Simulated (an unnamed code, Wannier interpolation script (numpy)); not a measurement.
# Strain and the Hall conductivities of ZrN

How sensitive is the Hall response of ZrN to the lattice?

Calculated with the unnamed code; PBE, plane waves, spinors with spin–orbit coupling; Wannier interpolation.

The database entry behind the starting cell differs from later determinations by our own check (an axis about 0.5 % long against later determinations), so it need not match the best structure at ambient conditions.

### Step 1. Set-up

It takes space group Fm-3m (No. 225, cubic). The conventional cell has a = 4.600 Å, b = 4.600 Å, c = 4.600 Å, α = 90.00°, β = 90.00°, γ = 90.00°. Zr has 6 N at 2.30 Å nearest. Nearest to N lie 6 Zr at 2.30 Å. Farther neighbours and most contacts between anions are not listed.

Structure file:

```cif
data_structure
_symmetry_space_group_name_H-M 'Fm-3m'
_symmetry_Int_Tables_number 225
_cell_length_a 4.6000
_cell_length_b 4.6000
_cell_length_c 4.6000
_cell_angle_alpha 90.000
_cell_angle_beta 90.000
_cell_angle_gamma 90.000
_cell_volume 97.34
loop_
_atom_site_label
_atom_site_type_symbol
_atom_site_symmetry_multiplicity
_atom_site_Wyckoff_symbol
_atom_site_fract_x
_atom_site_fract_y
_atom_site_fract_z
_atom_site_occupancy
Zr1 Zr 4 b 0.50000 0.00000 0.00000 1
N1 N 4 a 0.00000 0.00000 0.00000 1
```

The cell is taken from the Crystallography Open Database. 

### Step 2. Self-consistent run, the unnamed code

A spin Hall current needs spin–orbit coupling here, so the states are spinors from the start. The run fixes the density and the energy scale for the windows of the Wannier step. A path through the zone is solved too, as a test for the model.

input.yaml reads:

```yaml
crystal:
  lattice:
    - [0.0, 2.3, 2.3]
    - [2.3, 0.0, 2.3]
    - [2.3, 2.3, 0.0]
  atoms:
    - { symbol: Zr, position: [0.5, 0.5, 0.5] }
    - { symbol: "N", position: [0.0, 0.0, 0.0] }
kpoints:
  mp_grid: { grid: [8, 8, 8] }
  band_path:
    path:
      - [0.0, 0.0, 0.0]
      - [0.5, 0.0, 0.5]
      - [0.625, 0.25, 0.625]
      - [0.375, 0.375, 0.75]
      - [0.0, 0.0, 0.0]
      - [0.5, 0.5, 0.5]
    npoints: 15
scf:
  occupations: { method: fermi_dirac, width: 0.05 }
  n_extra_bands: 13
  max_iter: 120
hamiltonian:
  xc: pbe
magnetization:
  noncollinear: true
  spin_orbit: true
output:
  write_bands: true
  eigenvalues: true
checkpoint:
  write: ck
```

Launch:

```console
$ dft run input.yaml --threads 4 --pin off --max-ram 9216MiB --backend cpu --events-out ev --progress --plain --runs-dir out
```

Numbers of over 12 decimals in the logs are rounded to 6 here.

Log:

```text
scf.n_extra_bands = 13 over 17 filled bands (N_el = 17.0): the run solves 30 bands
Engine: dft, x86_64-unknown-linux-gnu
Pseudopotentials: kind: paw_fr
Pseudopotential: Zr, paw_fr, valence charge 12, recommended cutoff 420 eV (normal), Zr.paw#standard-fr
Pseudopotential: N, paw_fr, valence charge 5, recommended cutoff 420 eV (normal), N.paw#standard-fr
Functional definition: PBE
[...]
k-point 0: bands = [... 13 lower, 14.8832, 14.8832, 14.8832, 17.0758, 17.0758, 17.0758, 17.0758, 17.1510, ... 9 higher]
  k-point 1: bands = [... 13 lower, 14.0906, 14.1103, 14.1103, 17.4426, 17.4426, 17.5166, 17.5166, 17.5613, ... 9 higher]
  k-point 2: bands = [... 13 lower, 12.9432, 12.9453, 12.9453, 18.1167, 18.1167, 18.5516, 18.5516, 18.5775, ... 9 higher]
  k-point 28: bands = [... 13 lower, 12.6924, 12.8447, 12.8447, 18.4889, 18.4889, 18.5268, 18.5268, 21.9153, ... 9 higher]
[key lines of the parts left out:]
SCF converged after 7 iterations
Magnetization: |M| = 0.0000 μB,  M = (+0.0000, +0.0000, +0.0000) μB
Free energy (F): -4572.150010 eV
Fermi energy:    17.498146 eV
```

Wall time 3.9 s (4 threads of Intel Xeon Platinum 8488C (Sapphire Rapids), shared host); peak memory 0.47 GiB.

Numbers from this step:

```
Fermi energy : 17.50 eV
```

The run, held to time reversal, converged; its Fermi energy lies at 17.50 eV on this program's zero.

### Step 3. Wannier functions

The dense sums are done on a tight-binding model made from this coarse mesh. The frozen window covers the Fermi energy, where the model has to be best; the outer window reaches high to give the trial orbitals states to project on.

Trial orbitals: Zr 5s, Zr 4d, N 2s and N 2p (20 spinor functions). The windows are counted from the Fermi energy of the run before: outer to 16.3 eV above it, frozen to 2.4 eV.

input.yaml, the sections that differ from step 2:

```yaml
kpoints:
  mp_grid: { grid: [8, 8, 8] }
checkpoint:
  read: ck
output:
  wannier:
    kmesh: [5, 5, 5]
    projections:
      - { species: Zr, l: s, shell: 5 }
      - { species: Zr, l: d, shell: 4 }
      - { species: "N", l: s, shell: 2 }
      - { species: "N", l: p, shell: 2 }
    seedname: w
    disentanglement:
      window: [1.12, 33.82]
      frozen_window: [1.12, 19.93]
      conv_tol: 1.0e-07
      mix: 0.5
    minimise: true
    conv_tol: 1.0e-05
    max_iter: 1500
    write_tb: true
# crystal, scf, hamiltonian, magnetization: as in step 2
```

Log:

```text
[...]
Crystal: 2 atoms, lattice volume = 24.334 Å³
Basis set: ecut = 420 eV, 531 PW (Γ)
Bands: 30, of which v1, the nominal top of the filled ones, is band 17 counted from 1 (16 counted from 0)
Symmetry: 48 space group operations + 48 with time reversal
[...]
k-points: 29 of 512
Projection manifold: j_resolved (fully-relativistic pseudo-atomic orbitals)
[...]
WARN: <dir> 496 periodic images of 496 elements of H(R) lie 4.88e-4 to 1.95e-3 Å beyond their element's nearest image, near the 9.77e-4 Å window within which an element is shared among its images; whether they share it moves the interpolated H(k) by 9.4e-2 eV (Frobenius norm, root mean square over the Brillouin zone); at the model's own mesh points H(k) does not change
[key lines of the parts left out:]
SCF converged after 2 iterations
Magnetization: |M| = 0.0000 μB,  M = (+0.0000, +0.0000, +0.0000) μB
Free energy (F): -4572.150010 eV
Fermi energy:    17.498150 eV
```

Wall time 5.5 s (4 threads); peak memory 0.51 GiB.

This step gave:

| Item | Value |
| --- | --- |
| gauge-invariant spread | 23.02 Å² |
| total spread | 25.54 Å² |
| line searches of the spread | 83 |
| subspace iterations | 29 |
| mean miss of frozen states between mesh points | 0.008952 eV |

### Step 4. Sums over the zone

The spin Berry curvature peaks sharply where spin–orbit coupling splits states near the Fermi energy, so the sum is repeated on finer meshes, and a temperature smooths the occupation step.

A script picks the subspace from the projections, lowers the spread by a short descent, and takes spin and orbital operators from the orthonormalised projections. Pairs of states closer than 0.02 eV are damped in the spin and orbital sums (the key broadening serves the optics alone). Meshes are rounded to multiples of the Wannier mesh, and the results are averaged over the point group, which imposes its zeros and equalities. The tops of the windows are set anew from the energies on the Wannier mesh. 

berry.in reads:

```
seed = w
model = projections
fermi_energy = 17.49815
temperature = 300
threads = 4
electrons = 9
meshes = 35 35 35  80 80 80  120 120 120
reduce_mesh = true
outer_window = 1.12 30.77
frozen_window = 1.12 20.18
subspace_iterations = 15
spread_steps = 150
start = atomic
broadening = 0.1
bands_file = bands.tsv
path = 0 0 0  0.5 0 0.5  0.625 0.25 0.625  0.375 0.375 0.75  0 0 0  0.5 0.5 0.5
check_window = 1.5
```

Launch:

```console
$ python berry.py berry.in
```

Log:

```text
Wannier interpolation of Berry-phase quantities

 bands 34, functions 20, k-points 125 (5 5 5), neighbours 8
 states in the outer window: 22 to 24; frozen: 10 to 18
 subspace: Omega_I = 23.3981 A^2 after 15 iterations; least singular value of the projections 2.29e-01; spread descent 25 steps; share on the trial orbitals 0.9959
 total spread 27.0670 A^2
   n      centre (A)                     spread (A^2)
   1    2.3000    2.3000    2.3000     2.9883
   2    2.3000    2.3000    2.3000     2.9883
   3    2.3000    2.3000    2.3000     1.1359
   4    2.3000    2.3000    2.3000     1.1359
   5    2.3000    2.3000    2.3000     1.6586
   6    2.3000    2.3000    2.3000     1.6586
[...]
sums are averaged over 96 operations of the point group (48 with time reversal)
 Fermi level of the model for 9 electrons at 300 K: 17.4980 eV (-0 meV from the typed one)

 bands on the path within 1.5 eV of the Fermi level: miss against the run's own, r.m.s. 33.4 meV, largest 107 meV (372 levels)
 model ready after 5 s

 anomalous Hall conductivity at the Fermi level (S/cm)
   mesh            T = 0: yz          zx          xy    |  T: yz          zx          xy       seconds   points summed
   35   35   35          0.0         0.0         0.0  |         0.0         0.0         0.0       8.6     42875
   80   80   80          0.0         0.0         0.0  |         0.0         0.0         0.0       5.1     18125
  120  120  120          0.0         0.0         0.0  |         0.0         0.0         0.0      10.7     51625
 mesh 35 35 35: spin Hall z:xy x:yz y:zx     -70.3     -70.3     -70.3; orbital     601.2     601.2     601.2; Nernst   0.000   0.000   0.000
 mesh 80 80 80: spin Hall z:xy x:yz y:zx    -100.5    -100.5    -100.5; orbital     640.0     640.0     640.0; Nernst   0.000   0.000   0.000
 mesh 120 120 120: spin Hall z:xy x:yz y:zx     -84.7     -84.7     -84.7; orbital     616.2     616.2     616.2; Nernst   0.000   0.000   0.000
 largest part removed by the averaging on the shifted mesh 35 35 35 (noise of model and mesh): ahc 0, shc 18, ohc 183

 at the Fermi level, T = 300 K: states below 9.000, density of states 0.667 /eV a cell
[...]
plasma energies xx yy zz (eV):    8.716    8.716    8.716
[...]
spin Hall conductivity ((hbar/e) S/cm); rows current, columns field
   x         0.0        0.0        0.0
             0.0        0.0      -84.7
             0.0       84.7        0.0
   y         0.0        0.0       84.7
             0.0        0.0        0.0
           -84.7        0.0        0.0
   z         0.0      -84.7        0.0
            84.7        0.0        0.0
             0.0        0.0        0.0
 orbital (atom-centred) Hall conductivity ((hbar/e) S/cm); rows current, columns field
   x         0.0        0.0        0.0
             0.0        0.0      616.2
             0.0     -616.2        0.0
   y         0.0        0.0     -616.2
             0.0        0.0        0.0
           616.2        0.0        0.0
   z         0.0      616.2        0.0
          -616.2        0.0        0.0
             0.0        0.0        0.0
[...]
done after 29 s
```

It took 30 s on 4 threads; peak memory 0.23 GiB.

The model follows the run's bands within 1.5 eV of the Fermi energy to 33 meV r.m.s. and 107 meV at worst, inside the 50 and 400 meV that were set as limits.

On the meshes from coarse to fine the spin Hall component z:xy at 300 K reads -70, -100 and -85 (hbar/e) S/cm. The last step changes it by about 19 %, so the sum is not converged.

T = 300 K, mesh [120, 120, 120]. The spin Hall conductivity, z:xy = x:yz = y:zx by shift of the Fermi energy, zero at the neutral filling:

| shift of the Fermi energy (eV) | spin Hall conductivity, z:xy = x:yz = y:zx ((hbar/e) S/cm) |
| --- | --- |
| -1.50 | -12.9 |
| -1.35 | -12.3 |
| -1.20 | -12 |
| -1.05 | -11.8 |
| -0.95 | -11.8 |
| -0.80 | -12 |
| -0.65 | -12.3 |
| -0.50 | -12 |
| -0.35 | 9 |
| -0.20 | -12.3 |
| -0.05 | -69.1 |
| 0.00 | -84.7 |
| 0.05 | -95.8 |
| 0.20 | -106 |
| 0.35 | -103 |
| 0.50 | -97.5 |
| 0.65 | -92.4 |
| 0.80 | -77 |
| 0.95 | -56.7 |
| 1.05 | -60.6 |
| 1.20 | -82.3 |
| 1.35 | -86.6 |
| 1.50 | -92.1 |

### Step 5. SCF on spinors, the unnamed code

The cell is changed (volume strain +0.060, counted from the unstrained cell), and the chain is run anew.

The cell differs from the one that the last finished run ended in (a 3.253 → 3.316 Å, b 3.253 → 3.316 Å, c 3.253 → 3.316 Å).

input.yaml, the sections that differ from step 3:

```yaml
crystal:
  lattice:
    - [0.0, 2.34510949, 2.34510949]
    - [2.34510949, 0.0, 2.34510949]
    - [2.34510949, 2.34510949, 0.0]
  atoms:
    - { symbol: Zr, position: [0.5, 0.5, 0.5] }
    - { symbol: "N", position: [0.0, 0.0, 0.0] }
kpoints:
  mp_grid: { grid: [8, 8, 8] }
  band_path:
    path:
      - [0.0, 0.0, 0.0]
      - [0.5, 0.0, 0.5]
      - [0.625, 0.25, 0.625]
      - [0.375, 0.375, 0.75]
      - [0.0, 0.0, 0.0]
      - [0.5, 0.5, 0.5]
    npoints: 15
output:
  write_bands: true
  eigenvalues: true
checkpoint:
  write: ck
# scf, hamiltonian, magnetization: as in step 3
```

Launch:

```console
$ dft run input.yaml --threads 4 --pin off --max-ram 9216MiB --backend cpu --events-out ev --progress --plain --runs-dir out
```

Log:

```text
[...]
Crystal: 2 atoms, lattice volume = 25.794 Å³
Basis set: ecut = 420 eV, 531 PW (Γ)
Bands: 30, of which v1, the nominal top of the filled ones, is band 17 counted from 1 (16 counted from 0)
Symmetry: 48 space group operations + 48 with time reversal
[...]
k-points: 29 of 512
Projection manifold: j_resolved (fully-relativistic pseudo-atomic orbitals)
[...]
k-point 0: bands = [... 13 lower, 13.9079, 13.9079, 13.9079, 16.0367, 16.0367, 16.0367, 16.0367, 16.1122, ... 9 higher]
  k-point 1: bands = [... 13 lower, 13.1699, 13.1880, 13.1880, 16.3735, 16.3735, 16.4473, 16.4473, 16.4925, ... 9 higher]
  k-point 2: bands = [... 13 lower, 12.0959, 12.0973, 12.0973, 16.9961, 16.9961, 17.4060, 17.4060, 17.4326, ... 9 higher]
  k-point 28: bands = [... 13 lower, 11.7252, 11.8605, 11.8605, 17.3563, 17.3563, 17.3954, 17.3954, 20.4224, ... 9 higher]
[key lines of the parts left out:]
SCF converged after 7 iterations
Magnetization: |M| = 0.0000 μB,  M = (+0.0000, +0.0000, +0.0000) μB
Free energy (F): -4572.083436 eV
Fermi energy:    16.431914 eV
```

Run time: 2.1 s. Hardware: 4 threads; peak memory 0.47 GiB.

Read from the output:

| Item | Value |
| --- | --- |
| Fermi energy | 16.43 eV |

The run, held to time reversal, converged; its Fermi energy lies at 16.43 eV on this program's zero.

### Step 6. Wannier functions

The Wannier step is made anew for this run.

Trial orbitals: Zr 5s, Zr 4d, N 2s and N 2p (20 spinor functions). The windows are counted from the Fermi energy of the run before: outer to 15.5 eV above it, frozen to 1.9 eV.

input.yaml, the sections that differ from step 5:

```yaml
kpoints:
  mp_grid: { grid: [8, 8, 8] }
checkpoint:
  read: ck
output:
  wannier:
    kmesh: [5, 5, 5]
    projections:
      - { species: Zr, l: s, shell: 5 }
      - { species: Zr, l: d, shell: 4 }
      - { species: "N", l: s, shell: 2 }
      - { species: "N", l: p, shell: 2 }
    seedname: w
    disentanglement: { window: [0.32, 31.97], frozen_window: [0.32, 18.35] }
# crystal, scf, hamiltonian, magnetization: as in step 5
```

Log:

```text
[...]
Crystal: 2 atoms, lattice volume = 25.794 Å³
Basis set: ecut = 420 eV, 531 PW (Γ)
Bands: 30, of which v1, the nominal top of the filled ones, is band 17 counted from 1 (16 counted from 0)
Symmetry: 48 space group operations + 48 with time reversal
[...]
k-points: 29 of 512
Projection manifold: j_resolved (fully-relativistic pseudo-atomic orbitals)
[...]
k-point 0: bands = [... 13 lower, 13.9079, 13.9079, 13.9079, 16.0367, 16.0367, 16.0367, 16.0367, 16.1122, ... 9 higher]
  k-point 1: bands = [... 13 lower, 13.1700, 13.1881, 13.1881, 16.3735, 16.3735, 16.4472, 16.4472, 16.4925, ... 9 higher]
  k-point 2: bands = [... 13 lower, 12.0959, 12.0974, 12.0974, 16.9961, 16.9961, 17.4060, 17.4060, 17.4326, ... 9 higher]
  k-point 28: bands = [... 13 lower, 11.7252, 11.8605, 11.8605, 17.3563, 17.3563, 17.3954, 17.3954, 20.4224, ... 9 higher]
[key lines of the parts left out:]
SCF converged after 2 iterations
Magnetization: |M| = 0.0000 μB,  M = (+0.0000, +0.0000, +0.0000) μB
Free energy (F): -4572.083436 eV
Fermi energy:    16.431907 eV
```

The job ended after 2.4 s (4 threads; peak memory 0.52 GiB).

The run wrote the overlaps, projections and energies for the next step.

### Step 7. Sums over the zone

The script again builds its own model from the overlaps and sums it.

berry.in reads:

```
seed = w
model = projections
fermi_energy = 16.43191
temperature = 300
threads = 4
electrons = 9
meshes = 35 35 35  75 75 75  115 115 115
reduce_mesh = true
outer_window = 0.32 29.24
frozen_window = 0.32 18.60
subspace_iterations = 15
spread_steps = 150
start = atomic
broadening = 0.1
bands_file = bands.tsv
path = 0 0 0  0.5 0 0.5  0.625 0.25 0.625  0.375 0.375 0.75  0 0 0  0.5 0.5 0.5
check_window = 1.5
```

Launch:

```console
$ python berry.py berry.in
```

Log:

```text
Wannier interpolation of Berry-phase quantities

 bands 34, functions 20, k-points 125 (5 5 5), neighbours 8
 states in the outer window: 22 to 24; frozen: 10 to 18
 subspace: Omega_I = 23.6099 A^2 after 15 iterations; least singular value of the projections 2.47e-01; spread descent 16 steps; share on the trial orbitals 0.9963
 total spread 27.1800 A^2
   n      centre (A)                     spread (A^2)
   1    2.3451    2.3451    2.3451     2.9912
   2    2.3451    2.3451    2.3451     2.9912
   3    2.3451    2.3451    2.3451     1.1511
   4    2.3451    2.3451    2.3451     1.1511
   5    2.3451    2.3451    2.3451     1.6423
   6    2.3451    2.3451    2.3451     1.6423
[...]
sums are averaged over 96 operations of the point group (48 with time reversal)
 Fermi level of the model for 9 electrons at 300 K: 16.4363 eV (+4 meV from the typed one)

 bands on the path within 1.5 eV of the Fermi level: miss against the run's own, r.m.s. 29.8 meV, largest 114 meV (408 levels)
 model ready after 4 s

 anomalous Hall conductivity at the Fermi level (S/cm)
   mesh            T = 0: yz          zx          xy    |  T: yz          zx          xy       seconds   points summed
   35   35   35          0.0         0.0         0.0  |         0.0         0.0         0.0       8.8     42875
   75   75   75          0.0         0.0         0.0  |         0.0         0.0         0.0       3.6     15000
  115  115  115          0.0         0.0         0.0  |         0.0         0.0         0.0       9.3     45500
 mesh 35 35 35: spin Hall z:xy x:yz y:zx     -74.2     -74.2     -74.2; orbital     527.4     527.4     527.4; Nernst   0.000   0.000   0.000
 mesh 75 75 75: spin Hall z:xy x:yz y:zx    -108.1    -108.1    -108.1; orbital     568.7     568.7     568.7; Nernst   0.000   0.000   0.000
 mesh 115 115 115: spin Hall z:xy x:yz y:zx     -88.7     -88.7     -88.7; orbital     543.0     543.0     543.0; Nernst   0.000   0.000   0.000
 largest part removed by the averaging on the shifted mesh 35 35 35 (noise of model and mesh): ahc 0, shc 21, ohc 182

 at the Fermi level, T = 300 K: states below 9.000, density of states 0.717 /eV a cell
[...]
plasma energies xx yy zz (eV):    8.343    8.343    8.343
[...]
spin Hall conductivity ((hbar/e) S/cm); rows current, columns field
   x         0.0        0.0        0.0
             0.0        0.0      -88.7
             0.0       88.7        0.0
   y         0.0        0.0       88.7
             0.0        0.0        0.0
           -88.7        0.0        0.0
   z         0.0      -88.7        0.0
            88.7        0.0        0.0
             0.0        0.0        0.0
 orbital (atom-centred) Hall conductivity ((hbar/e) S/cm); rows current, columns field
   x         0.0        0.0        0.0
             0.0        0.0      543.0
             0.0     -543.0        0.0
   y         0.0        0.0     -543.0
             0.0        0.0        0.0
           543.0        0.0        0.0
   z         0.0      543.0        0.0
          -543.0        0.0        0.0
             0.0        0.0        0.0
[...]
done after 26 s
```

Elapsed: 26 s, on 4 threads; peak memory 0.23 GiB.

The model follows the run's bands within 1.5 eV of the Fermi energy to 30 meV r.m.s. and 114 meV at worst, inside the 50 and 400 meV that were set as limits.

On the meshes from coarse to fine the spin Hall component z:xy at 300 K reads -74, -108 and -89 (hbar/e) S/cm. The last step changes it by about 22 %, so the sum is not converged.

(Continued in part 2 of 2.)

[Logs and program files are shortened in this print: banners, set-up blocks, solver, clock and traceback lines can be left out without a mark of their own.]

[Logs are printed without paths, hosts, clocks, repeated set-up lines and the standing remarks that a program may print on its own settings, such as how far it seeks lower states.]

[Hosts, paths, dates, database ids (printed as entryN), source tags and the programs' standing remarks are cut or masked in the printed files.]

[Where a cell is said to come from a database of computed structures, the database is the Materials Project.]

[Lattice constants of own cells that a recipe calls measured were typed without a cited source.]
